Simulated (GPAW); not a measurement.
**ZnCl2: sheet polarisability**

Aim: the sheet polarisability of ZnCl2, with and without local fields.

Program: GPAW 26.7.0. Level of theory: LDA and many-body steps on it, plane waves. Results are calculated unless marked as measured.

The database entry behind the starting cell has ideal inner coordinates that were not refined, so it need not match the best structure at ambient conditions.

## Step 1: Starting point

The cell holds 3 atoms: 1 Zn and 2 Cl. Its edges and angles: a = 3.700 Å, b = 3.700 Å, c = 13.700 Å, α = 90.0°, β = 90.0°, γ = 90.0°. It derives from ZnCl2. Vacuum lies along c.

As a file:

```xyz
3
Lattice="3.7000 0.0000 0.0000 0.0000 3.7000 0.0000 0.0000 0.0000 13.7000" Properties=species:S:1:pos:R:3
Zn    1.8500    1.8500    6.8500
Cl    0.0000    1.8500    8.1837
Cl    1.8500    0.0000    5.5162
```

## Step 2: Empty states on the mesh, 14×14×1 mesh, 79 bands

This step: GPAW 26.7.0; DFT, LDA, plane waves, PAW.

The sums over transitions need many empty states on a uniform mesh; this step solves for them.

File run.py:

```python
import json
import numpy as np
from gpaw.mpi import world
from gpaw import GPAW

calc = GPAW('gs.gpw').fixed_density(kpts={'size': (14, 14, 1), 'gamma': True},
    nbands=92,
    convergence={'bands': 79},
    update_fermi_level=True,
    txt='nscf.txt')
calc.write('full.gpw', mode='all')
res = {}
kpts = calc.get_ibz_k_points()
res['kpts'] = kpts
res['eigenvalues'] = [calc.get_eigenvalues(kpt=k) for k in range(len(kpts))]
res['n_electrons'] = calc.get_number_of_electrons()

if world.rank == 0:
    with open('result.json', 'w') as f:
        json.dump(res, f, default=lambda x: x.tolist())
```

On the command line:

```
mpirun -n 4 gpaw python run.py
```

Numbers of over 12 decimals in the logs are rounded to 6 here.

The program printed:

```text
Diagonalizing LCAO Hamiltonian
Converting LCAO to pw mode
convergence criteria:
- Maximum integral of absolute [eigenst]ate change: 4e-08 eV^2 / valence electron
maximum number of iterations: 100

SCF iterations
|iter     |     time |      energy | eigst |  dens |
|iter:   1|  |             | +4.24 |       |
|iter:   2|  |             | +2.93 |       |
|iter:   3|  |             | +2.08 |       |
[...]
|iter:  14|  |             | -6.38 |       |
|iter:  15|  |             | -6.92 |       |
|iter:  16|  |             | -7.50c|       |
SCF steps: 16
  __  _  _
 | _ |_)|_||  |
 |__||  | ||/\| - 26.7.0

Input parameters:
  mode=PW(ecut=600.0),
  convergence={'bands': 79},
  gpts=array([21, 21, 80]),
  kpts=MonkhorstPack(size=(14, 14, 1), gamma=True),
  maxiter=100,
  nbands=92,
  occupations=Occupations(name='fermi-dirac', width=0.001, fixmagmom=False),
  parallel={},
  xc=XC(name='LDA')
# Writing to full.gpw (mode='all')
  [... matrices ...]

timing:  # [seconds]
  Total: 0.118  # ━━━━━━━━━━━━━━━━━━━━━━━━━━━━━━━━━━━━━━━━━━━━━━━━━━━━━━━━━━━
```

It took 2.3 min on 4 MPI ranks of Arm Neoverse V1, shared host; peak memory 1.3 GiB.

Numbers from this step:

- gap: 4.119 eV
- k of the valence top: 0.1429, 0, 0
- k of the conduction bottom: 0, 0, 0
- least direct gap: 4.120 eV
- k points computed: 36
- lowest point of the top converged band, above the valence top: 30.90 eV

On this mesh the gap is 4.119 eV.

## Step 3: RPA response

The response function is computed on a frequency grid, with local fields up to the given cutoff.

This step: linear response, RPA, on LDA, plane waves, PAW.

File run.py:

```python
import json
import numpy as np
from gpaw.mpi import world
from gpaw.response.df import DielectricFunction

df = DielectricFunction('full.gpw',
    ecut=50,
    nbands=79,
    eta=0.2,
    frequencies={'type': 'nonlinear', 'domega0': 0.05, 'omega2': 10.0},
    intraband=False,
    truncation='2D',
    txt='df.txt')
res = {'optical': {}, 'eels': []}
for d in 'x':
    y0, y = df.get_polarizability(direction=d, xc='RPA', filename=None)
    res['optical'][d] = [y0.real, y0.imag, y.real, y.imag]
res['w'] = df.get_frequencies()
for q_c in [[0.0714285714, 0, 0], [0.2142857143, 0, 0], [0.5, 0, 0], [0.7857142857, 0, 0], [1.2142857143, 0, 0]]:
    res['eels'].append(df.get_eels_spectrum(q_c=q_c, xc='RPA', filename=None))

if world.rank == 0:
    with open('result.json', 'w') as f:
        json.dump(res, f, default=lambda x: x.tolist())
```

On the command line:

```
mpirun -n 4 gpaw python run.py
```

The program printed:

```text
Using integrator: PointIntegrator
NonLinearFrequencyDescriptor(from 0.000 to 48.331 eV, 323 points)
Nonperiodic BCs:  [False False  True]
Using integrator: PointIntegrator
NonLinearFrequencyDescriptor(from 0.000 to 48.331 eV, 323 points)
Nonperiodic BCs:  [False False  True]

Calculating chi0 body with:
    Ground state adapter containing:
    Number of spins: 1
    Number of kpoints: 196
    Number of irreducible kpoints: 36
    Number of completely occupied states: 13
    Number of partially occupied states: 13
    Occupied states memory: 6.998291015625 M / cpu

    Linear response parametrization:
    q_c: [0.0, 0.0, 0.0]
    Number of frequency points: 323
    Planewave cutoff: 50.0
    Number of bands: 79
    Number of planewaves: 131
    Broadening (eta): 0.2
    comm.size: 4
    kncomm.size: 4
    blockcomm.size: 1

    Memory estimate of potentially large arrays:
        chi0_wGG: 84.579514 M / cpu
Integrating chi0 body.

Symmetries of q_c:
    Direct symmetries (Uq -> q): 8
    Indirect symmetries (TUq -> q): 8
In total 16 allowed symmetries.

  [... matrices ...]
36 groups of equivalent kpoints. 81.632653% reduction.

Integral kind: spectral function

Calculating chi0 optical extensions with:
    Ground state adapter containing:
    Number of spins: 1
    Number of kpoints: 196
    Number of irreducible kpoints: 36
    Number of completely occupied states: 13
    Number of partially occupied states: 13
    Occupied states memory: 6.998291015625 M / cpu

    Linear response parametrization:
    Number of frequency points: 323
    Planewave cutoff: 50.0
    Number of bands: 79
    Number of planewaves: 131
    Broadening (eta): 0.2
Integrating chi0 head and wings.

Symmetries of q_c:
    Direct symmetries (Uq -> q): 8
    Indirect symmetries (TUq -> q): 8
In total 16 allowed symmetries.

  [... matrices ...]
36 groups of equivalent kpoints. 81.632653% reduction.

Integral kind: spectral function wings

Calculating chi0 body with:
    Ground state adapter containing:
    Number of spins: 1
    Number of kpoints: 196
    Number of irreducible kpoints: 36
    Number of completely occupied states: 13
    Number of partially occupied states: 13
    Occupied states memory: 6.998291015625 M / cpu

    Linear response parametrization:
    q_c: [0.0714285714, 0.0, 0.0]
    Number of frequency points: 323
    Planewave cutoff: 50.0
    Number of bands: 79
    Number of planewaves: 137
    Broadening (eta): 0.2
    comm.size: 4
    kncomm.size: 4
    blockcomm.size: 1

    Memory estimate of potentially large arrays:
        chi0_wGG: 92.504684 M / cpu
Integrating chi0 body.

Symmetries of q_c:
    Direct symmetries (Uq -> q): 2
    Indirect symmetries (TUq -> q): 2
In total 4 allowed symmetries.

  [... matrices ...]
112 groups of equivalent kpoints. 42.857143% reduction.

Integral kind: spectral function

[... 4 further calls ...]
```

Wall time 1.7 min (4 MPI ranks); peak memory 2.3 GiB.

This step gave:

* static polarisability of the sheet (Å): 0.8968
* the same without local fields: 1.105

The static value is 0.90.

The Im polarisability of the sheet has structure finer than the step of the table below, so its rows give means over 1 eV, whole bins alone (the curve runs from 0 to 39.8 eV). Peaks (eV: height): xx, no local fields 6.2: 1.59, 8.2: 2.32, 10.4: 2.38; xx, local fields 6.2: 1.40, 8.4: 1.70, 10.6: 1.46.

RPA, broadening 0.2 eV. Im polarisability of the sheet against photon energy; means over each step:

| photon energy (eV) | xx, no local fields (Å) | xx, local fields (Å) |
| --- | --- | --- |
| 1 | 0.00766 | 0.00639 |
| 2 | 0.0183 | 0.0155 |
| 3 | 0.0424 | 0.0372 |
| 4 | 0.250 | 0.238 |
| 5 | 0.567 | 0.543 |
| 6 | 1.24 | 1.07 |
| 7 | 1.13 | 0.932 |
| 8 | 1.98 | 1.38 |
| 9 | 1.74 | 1.21 |
| 10 | 1.94 | 1.12 |
| 11 | 1.84 | 1.31 |
| 12 | 1.05 | 0.866 |
| 13 | 0.929 | 0.727 |
| 14 | 0.600 | 0.593 |
| 15 | 0.472 | 0.450 |
| 16 | 0.391 | 0.331 |
| 17 | 0.362 | 0.300 |
| 18 | 0.317 | 0.291 |
| 19 | 0.264 | 0.266 |
| 20 | 0.237 | 0.246 |
| 21 | 0.179 | 0.256 |
| 22 | 0.134 | 0.235 |
| 23 | 0.100 | 0.212 |
| 24 | 0.0772 | 0.190 |
| 25 | 0.0622 | 0.155 |
| 26 | 0.0528 | 0.133 |
| 27 | 0.0429 | 0.133 |
| 28 | 0.0343 | 0.130 |
| 29 | 0.0308 | 0.118 |
| 30 | 0.0300 | 0.118 |
| 31 | 0.0265 | 0.120 |
| 32 | 0.0221 | 0.114 |
| 33 | 0.0178 | 0.0855 |
| 34 | 0.0147 | 0.0459 |
| 35 | 0.0136 | 0.0267 |
| 36 | 0.0114 | 0.0188 |
| 37 | 0.00685 | 0.00989 |
| 38 | 0.00386 | 0.00440 |
| 39 | 0.00298 | 0.00290 |

## Step 4: RPA response, local-field cutoff (14×14×1 mesh, 79 bands, screening to 15 eV, broadening 0.2 eV)

Edit run.py of step 3 so:

```diff
@@ -6,3 +6,3 @@
 df = DielectricFunction('full.gpw',
-    ecut=50,
+    ecut=15,
     nbands=79,
@@ -18,3 +18,3 @@
 res['w'] = df.get_frequencies()
-for q_c in [[0.0714285714, 0, 0], [0.2142857143, 0, 0], [0.5, 0, 0], [0.7857142857, 0, 0], [1.2142857143, 0, 0]]:
+for q_c in [[0.5, 0, 0]]:
     res['eels'].append(df.get_eels_spectrum(q_c=q_c, xc='RPA', filename=None))
```

On the command line:

```
mpirun -n 4 gpaw python run.py
```

The program printed:

```text
Using integrator: PointIntegrator
NonLinearFrequencyDescriptor(from 0.000 to 48.331 eV, 323 points)
Nonperiodic BCs:  [False False  True]
Using integrator: PointIntegrator
NonLinearFrequencyDescriptor(from 0.000 to 48.331 eV, 323 points)
Nonperiodic BCs:  [False False  True]

Calculating chi0 body with:
    Ground state adapter containing:
    Number of spins: 1
    Number of kpoints: 196
    Number of irreducible kpoints: 36
    Number of completely occupied states: 13
    Number of partially occupied states: 13
    Occupied states memory: 6.998291015625 M / cpu

    Linear response parametrization:
    q_c: [0.0, 0.0, 0.0]
    Number of frequency points: 323
    Planewave cutoff: 15.0
    Number of bands: 79
    Number of planewaves: 29
    Broadening (eta): 0.2
    comm.size: 4
    kncomm.size: 4
    blockcomm.size: 1

    Memory estimate of potentially large arrays:
        chi0_wGG: 4.144943 M / cpu
Integrating chi0 body.

Symmetries of q_c:
    Direct symmetries (Uq -> q): 8
    Indirect symmetries (TUq -> q): 8
In total 16 allowed symmetries.

  [... matrices ...]
36 groups of equivalent kpoints. 81.632653% reduction.

Integral kind: spectral function

Calculating chi0 optical extensions with:
    Ground state adapter containing:
    Number of spins: 1
    Number of kpoints: 196
    Number of irreducible kpoints: 36
    Number of completely occupied states: 13
    Number of partially occupied states: 13
    Occupied states memory: 6.998291015625 M / cpu

    Linear response parametrization:
    Number of frequency points: 323
    Planewave cutoff: 15.0
    Number of bands: 79
    Number of planewaves: 29
    Broadening (eta): 0.2
Integrating chi0 head and wings.

Symmetries of q_c:
    Direct symmetries (Uq -> q): 8
    Indirect symmetries (TUq -> q): 8
In total 16 allowed symmetries.

  [... matrices ...]
36 groups of equivalent kpoints. 81.632653% reduction.

Integral kind: spectral function wings

Calculating chi0 body with:
    Ground state adapter containing:
    Number of spins: 1
    Number of kpoints: 196
    Number of irreducible kpoints: 36
    Number of completely occupied states: 13
    Number of partially occupied states: 13
    Occupied states memory: 6.998291015625 M / cpu

    Linear response parametrization:
    q_c: [0.5, 0.0, 0.0]
    Number of frequency points: 323
    Planewave cutoff: 15.0
    Number of bands: 79
    Number of planewaves: 26
    Broadening (eta): 0.2
    comm.size: 4
    kncomm.size: 4
    blockcomm.size: 1

    Memory estimate of potentially large arrays:
        chi0_wGG: 3.331726 M / cpu
Integrating chi0 body.

Symmetries of q_c:
    Direct symmetries (Uq -> q): 4
    Indirect symmetries (TUq -> q): 4
In total 8 allowed symmetries.

  [... matrices ...]
64 groups of equivalent kpoints. 67.346939% reduction.

Integral kind: spectral function
```

Elapsed: 25 s, on 4 MPI ranks; peak memory 1.4 GiB.

This step gave:

* static polarisability of the sheet (Å): 0.9462
* the same without local fields: 1.105

The static value is 0.95.

## Step 5: RPA response, fewer bands (14×14×1 mesh, 15 bands, screening to 50 eV, broadening 0.2 eV)

Edit run.py of step 4 so:

```diff
@@ -6,4 +6,4 @@
 df = DielectricFunction('full.gpw',
-    ecut=15,
-    nbands=79,
+    ecut=50,
+    nbands=15,
     eta=0.2,
@@ -18,3 +18,3 @@
 res['w'] = df.get_frequencies()
-for q_c in [[0.5, 0, 0]]:
+for q_c in []:
     res['eels'].append(df.get_eels_spectrum(q_c=q_c, xc='RPA', filename=None))
```

On the command line:

```
mpirun -n 4 gpaw python run.py
```

The program printed:

```text
Using integrator: PointIntegrator
NonLinearFrequencyDescriptor(from 0.000 to 21.961 eV, 231 points)
Nonperiodic BCs:  [False False  True]
Using integrator: PointIntegrator
NonLinearFrequencyDescriptor(from 0.000 to 21.961 eV, 231 points)
Nonperiodic BCs:  [False False  True]

Calculating chi0 body with:
    Ground state adapter containing:
    Number of spins: 1
    Number of kpoints: 196
    Number of irreducible kpoints: 36
    Number of completely occupied states: 13
    Number of partially occupied states: 13
    Occupied states memory: 6.998291015625 M / cpu

    Linear response parametrization:
    q_c: [0.0, 0.0, 0.0]
    Number of frequency points: 231
    Planewave cutoff: 50.0
    Number of bands: 15
    Number of planewaves: 131
    Broadening (eta): 0.2
    comm.size: 4
    kncomm.size: 4
    blockcomm.size: 1

    Memory estimate of potentially large arrays:
        chi0_wGG: 60.488754 M / cpu
Integrating chi0 body.

Symmetries of q_c:
    Direct symmetries (Uq -> q): 8
    Indirect symmetries (TUq -> q): 8
In total 16 allowed symmetries.

  [... matrices ...]
36 groups of equivalent kpoints. 81.632653% reduction.

Integral kind: spectral function

Calculating chi0 optical extensions with:
    Ground state adapter containing:
    Number of spins: 1
    Number of kpoints: 196
    Number of irreducible kpoints: 36
    Number of completely occupied states: 13
    Number of partially occupied states: 13
    Occupied states memory: 6.998291015625 M / cpu

    Linear response parametrization:
    Number of frequency points: 231
    Planewave cutoff: 50.0
    Number of bands: 15
    Number of planewaves: 131
    Broadening (eta): 0.2
Integrating chi0 head and wings.

Symmetries of q_c:
    Direct symmetries (Uq -> q): 8
    Indirect symmetries (TUq -> q): 8
In total 16 allowed symmetries.

  [... matrices ...]
36 groups of equivalent kpoints. 81.632653% reduction.

Integral kind: spectral function wings
```

Run time: 5.5 s. Hardware: 4 MPI ranks; peak memory 1.5 GiB.

Numbers from this step:

| Item | Value |
| --- | --- |
| static polarisability of the sheet (Å) | 0.5193 |
| the same without local fields | 0.5497 |

## Step 6: RPA response, scissors (14×14×1 mesh, 79 bands, screening to 50 eV, broadening 0.2 eV)

Edit run.py of step 5 so:

```diff
@@ -7,3 +7,3 @@
     ecut=50,
-    nbands=15,
+    nbands=79,
     eta=0.2,
@@ -12,2 +12,3 @@
     truncation='2D',
+    eshift=1.5,
     txt='df.txt')
```

On the command line:

```
mpirun -n 4 gpaw python run.py
```

The program printed:

```text
Using integrator: PointIntegrator
NonLinearFrequencyDescriptor(from 0.000 to 48.331 eV, 323 points)
Nonperiodic BCs:  [False False  True]
Using integrator: PointIntegrator
NonLinearFrequencyDescriptor(from 0.000 to 48.331 eV, 323 points)
Nonperiodic BCs:  [False False  True]

Calculating chi0 body with:
    Ground state adapter containing:
    Number of spins: 1
    Number of kpoints: 196
    Number of irreducible kpoints: 36
    Number of completely occupied states: 13
    Number of partially occupied states: 13
    Occupied states memory: 6.998291015625 M / cpu

[...]
Number of spins: 1
    Number of kpoints: 196
    Number of irreducible kpoints: 36
    Number of completely occupied states: 13
    Number of partially occupied states: 13
    Occupied states memory: 6.998291015625 M / cpu

    Linear response parametrization:
    Number of frequency points: 323
    Planewave cutoff: 50.0
    Number of bands: 79
    Number of planewaves: 131
    Broadening (eta): 0.2
Integrating chi0 head and wings.

Symmetries of q_c:
    Direct symmetries (Uq -> q): 8
    Indirect symmetries (TUq -> q): 8
In total 16 allowed symmetries.

  [... matrices ...]
36 groups of equivalent kpoints. 81.632653% reduction.

Integral kind: spectral function wings
```

It took 17 s on 4 MPI ranks; peak memory 2 GiB; 68 s of CPU time.

Numbers from this step:

- static polarisability of the sheet (Å): 0.7690
- the same without local fields: 0.9387

The static value is 0.77.

The Im polarisability of the sheet has structure finer than the step of the table below, so its rows give means over 2 eV, whole bins alone (the curve runs from 0 to 39.8 eV). Peaks (eV: height): xx, no local fields 7.6: 1.57, 9.8: 2.31, 12.0: 2.40; xx, local fields 7.8: 1.42, 10.0: 1.70, 12.2: 1.47.

RPA, broadening 0.2 eV. Table of Im polarisability of the sheet by photon energy; means over each step:

| photon energy (eV) | xx, no local fields (Å) | xx, local fields (Å) |
| --- | --- | --- |
| 2 | 0.00931 | 0.00769 |
| 4 | 0.0331 | 0.0286 |
| 6 | 0.408 | 0.391 |
| 8 | 1.18 | 1.01 |
| 10 | 1.87 | 1.30 |
| 12 | 1.89 | 1.23 |
| 14 | 0.990 | 0.804 |
| 16 | 0.535 | 0.529 |
| 18 | 0.376 | 0.320 |
| 20 | 0.291 | 0.283 |
| 22 | 0.208 | 0.256 |
| 24 | 0.117 | 0.228 |
| 26 | 0.0698 | 0.177 |
| 28 | 0.0480 | 0.137 |
| 30 | 0.0326 | 0.129 |
| 32 | 0.0284 | 0.124 |
| 34 | 0.0200 | 0.106 |
| 36 | 0.0142 | 0.0385 |
| 38 | 0.00920 | 0.0148 |

## Step 7: RPA response, unknown integration mode (14×14×1 mesh, 79 bands, screening to 30 eV, broadening 0.2 eV)

Edit run.py of step 6 so:

```diff
@@ -6,3 +6,3 @@
 df = DielectricFunction('full.gpw',
-    ecut=50,
+    ecut=30,
     nbands=79,
@@ -12,3 +12,3 @@
     truncation='2D',
-    eshift=1.5,
+    integrationmode='gaussian',
     txt='df.txt')
```

On the command line:

```
mpirun -n 4 gpaw python run.py
```

The program printed:

```text

--- the script ended with ---
ValueError: Integration mode "gaussian" not implemented.
```

Elapsed: 12 s, on 4 MPI ranks; peak memory 0.69 GiB.

The run stopped with an error after 12 s.

The program's words: ValueError: Integration mode "gaussian" not implemented.

The fault put into this input: unknown integration mode.

## Step 8: The runs together

Times are wall times on 4 MPI ranks of Arm Neoverse V1, shared host, good to a factor of about two.

The polarisability of a sheet is α = (ε − 1) L / 4π, with L the height of the cell, and does not depend on L.

| run | static polarisability (Å) | without local fields | time |
| --- | --- | --- | --- |
| RPA response | 0.90 | 1.10 | 1.7 min |
| RPA response, local-field cutoff (14×14×1 mesh, 79 bands, screening to 15 eV, broadening 0.2 eV) | 0.95 | 1.10 | 25 s |
| RPA response, fewer bands (14×14×1 mesh, 15 bands, screening to 50 eV, broadening 0.2 eV) | 0.52 | 0.55 | 5.5 s |
| RPA response, scissors (14×14×1 mesh, 79 bands, screening to 50 eV, broadening 0.2 eV) | 0.77 | 0.94 | 17 s |

## Step 9: What came out

| Quantity | Value |
| --- | --- |
| RPA response | static polarisability (Å) 0.90 |
| RPA response, local-field cutoff (14×14×1 mesh, 79 bands, screening to 15 eV, broadening 0.2 eV) | static polarisability (Å) 0.95 |
| RPA response, fewer bands (14×14×1 mesh, 15 bands, screening to 50 eV, broadening 0.2 eV) | static polarisability (Å) 0.52 |
| RPA response, scissors (14×14×1 mesh, 79 bands, screening to 50 eV, broadening 0.2 eV) | static polarisability (Å) 0.77 |

**Reading.** In the optical limit the electronic static polarisability (Å) is 0.90, against 1.10 without local fields. RPA response, local-field cutoff (14×14×1 mesh, 79 bands, screening to 15 eV, broadening 0.2 eV): static polarisability (Å) = 0.95. RPA response, fewer bands (14×14×1 mesh, 15 bands, screening to 50 eV, broadening 0.2 eV): static polarisability (Å) = 0.52. RPA response, scissors (14×14×1 mesh, 79 bands, screening to 50 eV, broadening 0.2 eV): static polarisability (Å) = 0.77. ε(0) converges slowly with a Γ-centred mesh, and this one is not shown settled. Unless a shift is named, the levels are those of the density functional, and only a kernel with a long-range part can bind an exciton.

[Paths, hosts, dates, memory and timing lines, banners, echoed tables and standing remarks are left out of the program output.]

[Logs are printed without paths, hosts, clocks, repeated set-up lines and the standing remarks that a program may print on its own settings, such as how far it seeks lower states.]

[Runs of the session that timed out or met a known fault of the program may be left out.]

[Hosts, paths, dates, database ids (printed as entryN), source tags and the programs' standing remarks are cut or masked in the printed files.]
